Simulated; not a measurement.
# Bands by layer and vacuum level of monolayer T-SnSe2

Wanted: the bands by layer, the work function or ionisation potential, and valence spectra of monolayer T-SnSe2.

Calculated with an electronic-structure code; DFT, PBEsol, plane-wave PAW, default files, scalar-relativistic, in the first sound run; inputs show where later runs differ.

### 1. The structure

The structure is trigonal, space group P-3m1 (No. 164). Conventional cell: a = 3.811 Å, b = 3.811 Å, c = 6.136 Å, α = 90.00°, β = 90.00°, γ = 120.00°. Nearest to Sn lie 6 Se at 2.68 Å. Se has 3 Sn at 2.68 Å nearest. Farther neighbours and most contacts between anions are not listed.

Structure file:

```cif
data_structure
_symmetry_space_group_name_H-M 'P 1'
_symmetry_Int_Tables_number 1
_cell_length_a 3.8110
_cell_length_b 3.8110
_cell_length_c 6.1360
_cell_angle_alpha 90.000
_cell_angle_beta 90.000
_cell_angle_gamma 120.000
_cell_volume 77.18
loop_
_atom_site_label
_atom_site_type_symbol
_atom_site_fract_x
_atom_site_fract_y
_atom_site_fract_z
_atom_site_occupancy
Sn1 Sn 0.00000 0.00000 0.00000 1
Se2 Se 0.66667 0.33333 0.75100 1
Se3 Se 0.33333 0.66667 0.24900 1
```

### 2. The crystal that the slab is cut from

The crystal itself, as given and without relaxation, is the reference for what the surface changes.

input.yaml reads:

```yaml
crystal:
  lattice:
    - [3.811, 0.0, 0.0]
    - [-1.9055, 3.3004228138, 0.0]
    - [0.0, 0.0, 6.136]
  atoms:
    - { symbol: Sn, position: [0.0, 0.0, 0.0] }
    - { symbol: Se, position: [0.6666666667, 0.3333333333, 0.751] }
    - { symbol: Se, position: [0.3333333333, 0.6666666667, 0.249] }
kpoints:
  mp_grid: { grid: [12, 12, 6] }
scf:
  occupations: { method: fermi_dirac, width: 0.02 }
  n_extra_bands: 12
hamiltonian:
  xc: pbesol
  pseudopotentials: { kind: paw }
output:
  forces: true
  stress: true
  efg: { contact_densities: true }
  dos:
    projected: true
    de: 0.05
    e_range: [-30, 12]
    nscf_kmesh: { grid: [12, 12, 8] }
```

Launch:

```console
> dft run input.yaml --threads 4 --pin off --max-ram 10240MiB --backend cpu --events-out ev --progress --plain --runs-dir out
```

Numbers of over 12 decimals in the logs are rounded to 6 here.

Log:

```text
scf.n_extra_bands = 12 over 23 filled bands (N_el = 46.0): the run solves 35 bands
Sn: output.efg is read without spin–orbit coupling, which moves field gradients at and beside such atoms by some per cent and up to a factor of two; PAW files take it under magnetization.noncollinear and magnetization.spin_orbit
Engine: dft, x86_64-unknown-linux-gnu
Pseudopotentials: kind: paw
Pseudopotential: Sn, paw, valence charge 14, recommended cutoff 420 eV (normal), Sn.paw
Pseudopotential: Se, paw, valence charge 16, recommended cutoff 420 eV (normal), Se.paw
Functional definition: PBEsol
  exchange = pbesol_x
  correlation = pbesol_c
Crystal: 3 atoms, lattice volume = 77.178 Å³
Basis set: ecut = 420 eV, 1485 PW (Γ), exchange–correlation on 54×54×90 points (8 copies of the dense FFT grid, shifted against one another)
Bands: 35, of which v1, the nominal top of the filled ones, is band 23 counted from 1 (22 counted from 0)
Symmetry: 12 space group operations
Space group: P-3m1 (ITA 164), of the structure as read, at distance tolerance 4.3e-5 Å
k-points: 100 of 864
Non-local potential: Sn, projectors of the file, l = 0: 2, l = 1: 2, l = 2: 2, l = 3: 2
Non-local potential: Se, projectors of the file, l = 0: 2, l = 1: 2, l = 2: 3, l = 3: 1
PAW form: soft (Blöchl's): semilocal exchange-correlation on the pseudo side does not see the compensation charge
PAW frozen core: Sn, regenerated for the run's functional, and the local potential with it (the file was generated under x = pbe(κ = 0.804, μ = 0.219515), c = pbe(β = 0.066725))
PAW frozen core: Se, regenerated for the run's functional, and the local potential with it (the file was generated under x = pbe(κ = 0.804, μ = 0.219515), c = pbe(β = 0.066725))
PAW one-centre angular grid: Sn, 590 points (default); XC on 64 Gauss nodes
PAW one-centre angular grid: Se, 590 points (default); XC on 64 Gauss nodes
Initial density: superposition of atomic densities (neutral atoms: chi_scale 0, normalization atom), corrected by the library's trained network
Initial wavefunctions: pseudopotential atomic-orbital guess
Functional: x = pbesol(κ = 0.804, μ = 0.123457), c = pbesol(β = 0.046)
SCF iter   1: F=—  HF=-16799.187778 eV  |F-HF|=—  |Δ(HF+E_count)|=         —  Δρ=2.20e-3  dr2=3.57e-3  ethr=1.77e-3  ⟨swp⟩=6.2  Hψ=16000  notcnv=0  defer=166
preconditioner: auto → Resta (q_TF=auto, 2.503 Å⁻¹)  ε∞=2.2  [insulator: Δε(μ)=0.647 eV  Ē_g=19.853 eV  σ=0.020 eV  W_gap=1.00  n_scr=22 (ndim 8)  ℏωp=21.6 eV  f_vac=0.080  D(μ)=0.00/eV (n_scr^D=0)  ε∞_Penn≈2.2]
SCF iter   2: F=—  HF=-16799.184756 eV  |F-HF|=—  |Δ(HF+E_count)|=   3.02e-3  Δρ=1.12e-3  dr2=8.23e-4  ethr=7.76e-6  ⟨swp⟩=3.0  Hψ=7162  notcnv=0  defer=640
SCF iter   3: F=—  HF=-16799.184715 eV  |F-HF|=—  |Δ(HF+E_count)|=   4.10e-5  Δρ=3.32e-4  dr2=6.61e-5  ethr=1.79e-6  ⟨swp⟩=2.0  Hψ=4718  notcnv=0  defer=640
SCF iter   4: F=—  HF=-16799.184717 eV  |F-HF|=—  |Δ(HF+E_count)|=   2.27e-6  Δρ=1.29e-4  dr2=1.04e-5  ethr=1.44e-7  ⟨swp⟩=2.0  Hψ=4160  notcnv=0  defer=640
SCF iter   5: F=—  HF=-16799.184726 eV  |F-HF|=—  |Δ(HF+E_count)|=   9.23e-6  Δρ=2.19e-5  dr2=7.35e-7  ethr=2.26e-8  ⟨swp⟩=2.0  Hψ=3526  notcnv=0  defer=640
SCF iter   6: F=—  HF=-16799.184727 eV  |F-HF|=—  |Δ(HF+E_count)|=   3.62e-7  Δρ=8.58e-6  dr2=1.05e-7  ethr=2.17e-10  ⟨swp⟩=10.6  Hψ=19237  notcnv=0
SCF iter   7: F=-16799.184727 eV  HF=-16799.184727 eV  |F-HF|=1.53e-8  |Δ(HF+E_count)|=   7.57e-8  Δρ=2.58e-6  dr2=6.02e-9  ethr=2.17e-10  ⟨swp⟩=5.2  Hψ=11531  notcnv=0
SCF 1 converged in 7 iterations: F = -16799.184727 eV  dr2 = 6.02e-9
  greatest PAW one-centre occupation: 1.000 electrons in one spin orbital (limit 2), on the Se atom at site 2 (counted from 0), in its partial waves of l = 2
NSCF: frozen V_eff on 131 k-points
SCF converged after 7 iterations
Free energy (F): -16799.184727 eV
Harris-Foulkes:  -16799.184727 eV  (|F-HF|=1.53e-8)
Internal energy: -16799.184727 eV  (E = F + TS)
E sigma→0 (E₀):  -16799.184727 eV
Fermi energy:    8.356137 eV
--- Per-component energies (eV) ---
  E_band       = -864.130080
  E_kinetic    = 426.650553
  E_local      = -6108.113569  (includes V_loc(G=0)·N_el)
  E_nonlocal   = -1214.514530
  E_hartree    = 3125.455025
  E_xc         = -585.252284
  E_vxc        = -292.656071  (∫ρ·V_xc dr)
  E_paw        = -7805.515811  (= ΣΔE_a)
  E_vpaw       = 73.592963  (= ΣTr[D̂ρ^β])
  E_aug_tail   = -0.001230  (compensation charges beyond the density's cutoff)
  E_ewald      = -4640.194622
  E_core_change = 2.301741  (= ΣΔE_core)
  E_smearing   = -0.000000  (= −TS)
  E_closure    = 0.000000  (closes the sum)
  Σ components = -16799.184727   (vs F -16799.184727, Δ=0.00e0)
--- Forces (eV/Å), atoms counted from 1 ---
  atom   1  Sn     0.00000000     0.00000000     0.00000000
  atom   2  Se    -0.00000000    -0.00000000    -0.60254674
  atom   3  Se     0.00000000     0.00000000     0.60254674
  max |Σ_I F_I| component: 9.25e-18 eV/Å
--- Stress (GPa, compression-positive) ---
        1.874439       0.000000      -0.000000
        0.000000       1.874439       0.000000
       -0.000000       0.000000       3.757572
  P = ⅓ Tr σ = 2.5022 GPa (25.022 kbar)
--- PAW observables at the nuclei: V_zz in 10²¹ V/m², potentials from the cell's mean, atoms counted from 1 ---
  atom   1  Sn V_zz =    +0.295979   η = 0.0000   by run symmetry: allowed
            electrostatic potential = -8170.445047 V   contact ρ = 1234538.363072 e/Å³
  atom   2  Se V_zz =    -9.951871   η = 0.0000   by run symmetry: allowed
            electrostatic potential = -4710.909273 V   contact ρ = 262406.852941 e/Å³
  atom   3  Se V_zz =    -9.951871   η = 0.0000   by run symmetry: allowed
            electrostatic potential = -4710.909273 V   contact ρ = 262406.852941 e/Å³
--- Band table (eV; the first three rows and the last of 100) ---
  k-point 0: bands = [... 19 lower, 7.2905, 7.6021, 7.6021, 7.9886, 8.9950, 10.8350, 12.5809, 12.5809, ... 8 higher]
  k-point 1: bands = [... 19 lower, 7.2614, 7.2948, 7.6469, 7.6469, 9.5441, 10.8411, 12.5097, 12.5097, ... 8 higher]
  k-point 2: bands = [... 19 lower, 7.2179, 7.2179, 7.7226, 7.7226, 10.1429, 10.8337, 12.3734, 12.3734, ... 8 higher]
  k-point 99: bands = [... 19 lower, 3.7372, 4.2368, 7.6196, 7.6196, 10.5108, 12.6531, 12.6531, 14.1685, ... 8 higher]
```

It took 6.2 s on 4 threads of Intel Xeon Platinum 8488C (Sapphire Rapids), shared host; peak memory 0.62 GiB; 19 s of CPU time.

Numbers from this step:

```
free energy                                    : -16799.1847 eV
Fermi energy                                   : 8.356 eV
symmetry operations                            : 12
pressure                                       : 2.502 GPa
gap on the k-mesh                              : 0.6484 eV
zero of energy                                 : valence-band maximum
share of occupied states in no projected shell : 0.0048 of the occupied states in the window
```

Simulated valence spectra by photon energy, shown to 13 eV, since a deeper line would dwarf them at some energies; the 100 % can be that line's tail at the edge; this run's widths, added to any smearing of the DOS itself: Gaussian 0.3 eV, Lorentzian 0.1 eV plus 0.08 an eV of depth. Intensity against binding energy, zero at the valence-band maximum; values in % of the maximum within 13 eV:

| binding energy (eV) | 21.2 eV | 40.8 eV | 100 eV | 1486.7 eV | 5414.7 eV |
| --- | --- | --- | --- | --- | --- |
| -1.0 | 1.52 | 2.27 | 2.31 | 2.54 | 1.63 |
| -0.5 | 3.02 | 3.80 | 3.17 | 4.09 | 2.62 |
| 0.0 | 22.4 | 22.9 | 12.9 | 23.1 | 14.3 |
| 0.5 | 98.5 | 98.4 | 51.7 | 98.4 | 60.9 |
| 1.0 | 72.9 | 74.0 | 40.1 | 74.9 | 48.4 |
| 1.5 | 48.0 | 49.6 | 27.5 | 50.6 | 33.7 |
| 2.0 | 39.1 | 41.5 | 23.9 | 43.1 | 30.5 |
| 2.5 | 48.2 | 51.6 | 29.8 | 54.0 | 39.5 |
| 3.0 | 45.3 | 49.0 | 28.6 | 51.5 | 38.2 |
| 3.5 | 32.8 | 36.4 | 22.6 | 38.9 | 29.6 |
| 4.0 | 28.0 | 31.6 | 20.3 | 34.1 | 26.4 |
| 4.5 | 25.0 | 28.7 | 19.0 | 31.3 | 24.8 |
| 5.0 | 10.2 | 13.2 | 12.0 | 15.7 | 13.7 |
| 5.5 | 5.96 | 10.1 | 15.1 | 14.9 | 16.3 |
| 6.0 | 7.71 | 14.2 | 24.3 | 22.7 | 27.3 |
| 6.5 | 8.17 | 15.7 | 27.5 | 25.6 | 31.7 |
| 7.0 | 9.32 | 17.8 | 30.8 | 29.1 | 36.5 |
| 7.5 | 7.57 | 14.8 | 25.4 | 23.9 | 29.6 |
| 8.0 | 2.73 | 6.86 | 12.5 | 10.8 | 12.2 |
| 8.5 | 1.27 | 4.73 | 9.37 | 7.38 | 7.57 |
| 9.0 | 0.781 | 4.37 | 9.33 | 6.95 | 6.93 |
| 9.5 | 0.551 | 4.62 | 10.6 | 7.67 | 7.84 |
| 10.0 | 0.419 | 5.40 | 13.3 | 9.52 | 10.3 |
| 10.5 | 0.334 | 7.06 | 18.9 | 13.4 | 15.7 |
| 11.0 | - | 11.0 | 32.1 | 22.9 | 29.1 |
| 11.5 | - | 20.9 | 66.0 | 47.4 | 64.2 |
| 12.0 | - | 31.1 | 99.4 | 71.9 | 99.4 |
| 12.5 | - | 27.5 | 84.5 | 61.7 | 84.1 |

Maxima picked by a test of local sharpness, so broad peaks and shoulders can be missing; peaks within 0.45 eV of a curve's cut are left out. Valence peaks, by row:

| photon energy (eV) | binding energy (eV) | height (% of the maximum within 13 eV) | main shell | its share (%) |
| --- | --- | --- | --- | --- |
| 21.2 | 7.173 | 9.664 | Se 4p | 99.11 |
| 21.2 | 4.223 | 28.46 | Se 4p | 87.01 |
| 21.2 | 2.673 | 50.12 | Se 4p | 90.84 |
| 21.2 | 0.5232 | 100 | Se 4p | 99.29 |
| 40.8 | 21.17 | 379.6 | Sn 4d | 99.85 |
| 40.8 | 12.07 | 31.36 | Se 4s | 71.79 |
| 40.8 | 7.173 | 18.37 | Se 4p | 50.42 |
| 40.8 | 4.223 | 32.31 | Se 4p | 74.04 |
| 40.8 | 2.723 | 53.81 | Se 4p | 81.64 |
| 40.8 | 0.5232 | 100 | Se 4p | 95.9 |
| 100 | 21.17 | 713.5 | Sn 4d | 99.84 |
| 100 | 12.02 | 100 | Se 4s | 88.3 |
| 100 | 7.173 | 31.51 | Sn 5s | 51.52 |
| 100 | 4.223 | 20.69 | Se 4p | 54.69 |
| 100 | 2.723 | 30.95 | Se 4p | 67.12 |
| 100 | 0.5232 | 52.51 | Se 4p | 86.38 |
| 1487 | 21.17 | 443.9 | Sn 4d | 99.77 |
| 1487 | 12.07 | 72.36 | Se 4s | 85.29 |
| 1487 | 7.173 | 29.89 | Sn 5s | 44.3 |
| 1487 | 4.223 | 34.88 | Se 4p | 67.45 |
| 1487 | 2.723 | 56.39 | Se 4p | 76.63 |
| 1487 | 0.5232 | 100 | Se 4p | 94.33 |
| 5415 | 21.17 | 142.7 | Sn 4d | 99.12 |
| 5415 | 12.02 | 100 | Se 4s | 92.25 |
| 5415 | 7.173 | 37.56 | Sn 5s | 61.76 |
| 5415 | 4.273 | 27.21 | Se 4p | 52.04 |
| 5415 | 2.723 | 41.41 | Se 4p | 63.15 |
| 5415 | 0.5232 | 61.99 | Se 4p | 92.09 |

Recipe: projected DOS times atomic cross section and asymmetry factor (linear light, 10° from the polarisation), occupied states only, Fermi edge at 20 K, a Lorentzian width of 0.1 eV growing by 0.08 eV per eV of binding energy, and a resolution of 0.3 eV. Curves are cut 10 eV under the photon energy, above any shell that the free atom's threshold puts out of reach, or at the lower edge of the window: 10.8 eV at 21.2 eV, 22.8 eV at 40.8 eV, 22.8 eV at 100 eV, 22.8 eV at 1486.7 eV and 22.8 eV at 5414.7 eV. Matrix elements of the solid and inelastic losses aren't modelled, nor non-dipole terms, which matter above 3 keV.

How the area divides among the shells (%):

| shell | 21.2 eV | 40.8 eV | 100 eV | 1486.7 eV | 5414.7 eV |
| --- | --- | --- | --- | --- | --- |
| Sn 5s | 0.0 | 1.0 | 1.8 | 2.1 | 6.9 |
| Sn 5p | 5.4 | 2.1 | 0.4 | 1.8 | 3.9 |
| Sn 4d | 0.0 | 75.0 | 82.6 | 71.9 | 43.8 |
| Se 4s | 0.0 | 4.6 | 10.5 | 10.3 | 29.3 |
| Se 4p | 94.6 | 17.3 | 4.8 | 14.0 | 16.1 |

Cross sections used, in Mb an electron:

| shell | 21.2 eV | 40.8 eV | 100 eV | 1486.7 eV | 5414.7 eV |
| --- | --- | --- | --- | --- | --- |
| Sn 5s | 0.0091 | 0.048 | 0.032 | 6.1e-4 | 5.4e-5 |
| Sn 5p | 0.64 | 0.081 | 0.012 | 3.7e-4 | 2.2e-5 |
| Sn 4d | - | 1.2 | 0.20 | 0.0037 | 7.0e-5 |
| Se 4s | - | 0.075 | 0.065 | 0.0011 | 8.1e-5 |
| Se 4p | 2.0 | 0.14 | 0.027 | 6.9e-4 | 2.4e-5 |

### 3. Relaxing the atoms

System of this step: SnSe2. The cell holds 3 atoms: 2 Se and 1 Sn. Its edges and angles: a = 3.811 Å, b = 3.811 Å, c = 18.056 Å, α = 90.0°, β = 90.0°, γ = 120.0°. It derives from SnSe2. How the cell was made: sheets cut from a layered crystal; 1 sheet. Regions: L1, 1 atom (1 Se); L2, 1 atom (1 Sn); L3, 1 atom (1 Se). Vacuum lies along c.

The cut or typed positions aren't at rest, and spectra shift with geometry, so the relaxation comes first. A dispersion term is on.

input.yaml reads:

```yaml
crystal:
  lattice:
    - [3.811, 0.0, 0.0]
    - [-1.9055, 3.300422814, 0.0]
    - [0.0, 0.0, 18.055728]
  atoms:
    - { symbol: Se, position: [0.333333333, 0.666666667, 0.584619352] }
    - { symbol: Sn, position: [0.0, 0.0, 0.5] }
    - { symbol: Se, position: [0.666666667, 0.333333333, 0.415380648] }
kpoints:
  mp_grid: { grid: [6, 6, 1] }
scf:
  occupations: { method: fermi_dirac, width: 0.02 }
  n_extra_bands: 8
hamiltonian:
  xc: pbesol
  pseudopotentials: { kind: paw }
  dispersion: d3bj
output:
  forces: true
  write_potential: true
  volumetric_format: []
relax:
  f_tol: 0.03
  max_steps: 45
```

Log:

```text
[...]
Crystal: 3 atoms, lattice volume = 227.103 Å³
Basis set: ecut = 420 eV, 4429 PW (Γ), exchange–correlation on 54×54×250 points (8 copies of the dense FFT grid, shifted against one another)
Bands: 31, of which v1, the nominal top of the filled ones, is band 23 counted from 1 (22 counted from 0)
Symmetry: 12 space group operations
[...]
k-points: 7 of 36
[...]
SCF iter   1: F=—  HF=-16799.744266 eV  |F-HF|=—  |Δ(HF+E_count)|=         —  Δρ=1.47e-3  dr2=4.97e-3  ethr=1.77e-3  ⟨swp⟩=8.6  Hψ=1094  notcnv=0
[...]
SCF iter   6: F=-16799.742471 eV  HF=-16799.742472 eV  |F-HF|=1.12e-7  |Δ(HF+E_count)|=   1.29e-6  Δρ=7.81e-6  dr2=1.69e-7  ethr=1.07e-8  ⟨swp⟩=9.0  Hψ=1427  notcnv=0
SCF 1 converged in 6 iterations: F = -16799.742471 eV  dr2 = 1.69e-7
[...]
relax step   1: F+E_penalty+E_count = -16799.74247140 eV  Δ(F+E_penalty+E_count) = +0.000e0 eV  max|allowed force component| = 5.158e-1 eV/Å  Δτ_max = 0.0000 Å  (6 SCF iters, dr2 threshold 2.25e-5 eV, accepted)
[...]
iter 1 solved again at ethr=1.06e-4 eV; its pass at ethr=3.10e-3 eV (dr2=4.89e-2 eV) is discarded
[...]
SCF iter   5: F=-16799.628680 eV  HF=-16799.628691 eV  |F-HF|=1.07e-5  |Δ(HF+E_count)|=   7.71e-6  Δρ=5.54e-5  dr2=1.16e-5  ethr=3.62e-8  ⟨swp⟩=12.0  Hψ=1925  notcnv=0
SCF 2 converged in 5 iterations: F = -16799.628680 eV  dr2 = 1.16e-5
relax step   2: F+E_penalty+E_count = -16799.62868049 eV  Δ(F+E_penalty+E_count) = +1.138e-1 eV  max|allowed force component| = 1.102e0 eV/Å  Δτ_max = 0.1733 Å  (5 SCF iters, dr2 threshold 1.66e-5 eV, rejected (line search))
SCF iter   1: F=—  HF=-16799.774867 eV  |F-HF|=—  |Δ(HF+E_count)|=         —  Δρ=2.94e-3  dr2=1.97e-2  ethr=4.65e-4  ⟨swp⟩=4.7  Hψ=606  notcnv=0  defer=18
[...]
SCF iter   8: F=-16799.767813 eV  HF=-16799.767813 eV  |F-HF|=1.67e-8  |Δ(HF+E_count)|=   1.33e-7  Δρ=1.43e-6  dr2=1.97e-8  ethr=2.17e-10  ⟨swp⟩=8.4  Hψ=1317  notcnv=0
SCF 3 converged in 8 iterations: F = -16799.767813 eV  dr2 = 1.97e-8
relax step   3: F+E_penalty+E_count = -16799.76781288 eV  Δ(F+E_penalty+E_count) = -2.534e-2 eV  max|allowed force component| = 7.505e-2 eV/Å  Δτ_max = 0.0584 Å  (8 SCF iters, accepted)
SCF iter   1: F=—  HF=-16799.768428 eV  |F-HF|=—  |Δ(HF+E_count)|=         —  Δρ=2.02e-4  dr2=9.23e-5  ethr=1.81e-6  ⟨swp⟩=3.4  Hψ=502  notcnv=0  defer=20
[...]
SCF iter   4: F=-16799.768387 eV  HF=-16799.768387 eV  |F-HF|=4.00e-8  |Δ(HF+E_count)|=   8.00e-8  Δρ=4.88e-6  dr2=5.69e-8  ethr=2.17e-10  ⟨swp⟩=10.0  Hψ=1490  notcnv=0
SCF 4 converged in 4 iterations: F = -16799.768387 eV  dr2 = 5.69e-8
relax step   4: F+E_penalty+E_count = -16799.76838745 eV  Δ(F+E_penalty+E_count) = -5.746e-4 eV  max|allowed force component| = 1.784e-3 eV/Å  Δτ_max = 0.0075 Å  (4 SCF iters, accepted)
NSCF: frozen V_eff on 7 k-points
the band table was solved once a step of the walk had ended and its energy, with any forces and stress, was formed, with the checks that follow a solve (1453 applications of the Hamiltonian). They found nothing against the state; the energy, forces and stress were not computed again (output.eigenvalues in the input reference)
WARN: The output density's exchange-correlation potential varies sharply where the density is thin. Do not read a vacuum level from v_tot or v_xc, or from such a field of the output density. On a cell that repeats whose density bears no net charge and no dipole along the vacuum's axis use v_es (v_loc + v_h of the components); under efield.dipole_correction with no amplitude use v_es + v_field, which holds any externa [...]
SCF converged after 4 iterations
Free energy (F): -16799.768387 eV
[...]
Internal energy: -16799.768387 eV  (E = F + TS)
E sigma→0 (E₀):  -16799.768387 eV
Fermi energy:    -0.889366 eV
[...]
--- Forces (eV/Å), atoms counted from 1 ---
  atom   1  Se     0.00000000    -0.00000000    -0.00178434
  atom   2  Sn     0.00000000     0.00000000     0.00000000
  atom   3  Se     0.00000000    -0.00000000     0.00178434
  max |Σ_I F_I| component: 4.63e-18 eV/Å
--- Band table (eV; the first three rows and the last of 7) ---
  k-point 0: bands = [... 19 lower, -1.7657, -1.7657, -1.3570, -1.3570, 0.3482, 1.7413, 3.3251, 3.3251, ... 4 higher]
  k-point 1: bands = [... 19 lower, -2.5592, -2.4533, -2.2478, -1.2845, 1.0139, 2.5526, 3.6699, 3.8982, ... 4 higher]
  k-point 2: bands = [... 19 lower, -3.5904, -3.2568, -2.0255, -1.4960, 0.0190, 2.8788, 4.1082, 4.4816, ... 4 higher]
  k-point 6: bands = [... 19 lower, -5.0269, -4.6410, -2.1516, -2.1516, 0.5880, 4.0105, 4.0105, 5.3947, ... 4 higher]
--- Relaxed structure (4 steps of the walk, 3 accepted, 0 SCFs on fresh bases) ---
  F+E_penalty+E_count = -16799.76838745 eV   max|allowed force component| = 1.784e-3 eV/Å
  atoms:
    - { symbol: Se, position: [0.333333, 0.666667, 0.587439] }
    - { symbol: Sn, position: [0, 0, 0.500000] }
    - { symbol: Se, position: [0.666667, 0.333333, 0.412561] }
```

Elapsed: 2.7 s, on 4 threads; peak memory 0.59 GiB; 8.8 s of CPU time.

Relaxation path:

| step | energy less that of the first step (eV) | largest force component (eV/Å) |
| --- | --- | --- |
| 1 | 0.0000 | 0.5158 |
| 2 | 0.1138 | 1.1019 |
| 3 | -0.0253 | 0.0751 |
| 4 | -0.0259 | 0.0018 |

Relaxation step 2 was tried and not accepted.

Forces are held to the 12 operations that the run works with; a distortion that breaks them can't arise in this run.

The atoms that moved most (Å):

| atom | dx | dy | dz | length |
| --- | --- | --- | --- | --- |
| Se1 | 0.000 | 0.000 | 0.051 | 0.051 |
| Se3 | 0.000 | 0.000 | -0.051 | 0.051 |

The relaxed structure:

```xyz
3
Lattice="3.8110 0.0000 0.0000 -1.9055 3.3004 0.0000 0.0000 0.0000 18.0557" Properties=species:S:1:pos:R:3
Se    0.0000    2.2003   10.6066
Sn    0.0000    0.0000    9.0279
Se    1.9055    1.1001    7.4491
```

Numbers from this step:

| Property | Result |
| --- | --- |
| free energy | -16799.7684 eV |
| Fermi energy | -0.8894 eV |
| gap on the k-mesh | 0.7763 eV |
| ionisation potential, upper face | 6.019 eV |
| upper vacuum level less the lowest empty level (Kohn–Sham affinity) | 5.243 eV |
| ionisation potential, lower face | 6.019 eV |

The relaxation ends 8.6 meV an atom lower, with a largest force component of 0.0018 eV/Å.

(Part 1 of 3 ends here.)

[Logs are printed without paths, hosts, clocks, repeated set-up lines and the standing remarks that a program may print on its own settings, such as how far it seeks lower states.]

[Hosts, paths, dates, database ids (printed as entryN), source tags and the programs' standing remarks are cut or masked in the printed files.]

[Maps of the electrostatic potential energy from the program leave out the sawtooth potential of an applied field or a dipole correction, so their vacuum need not be flat; work functions include it.]
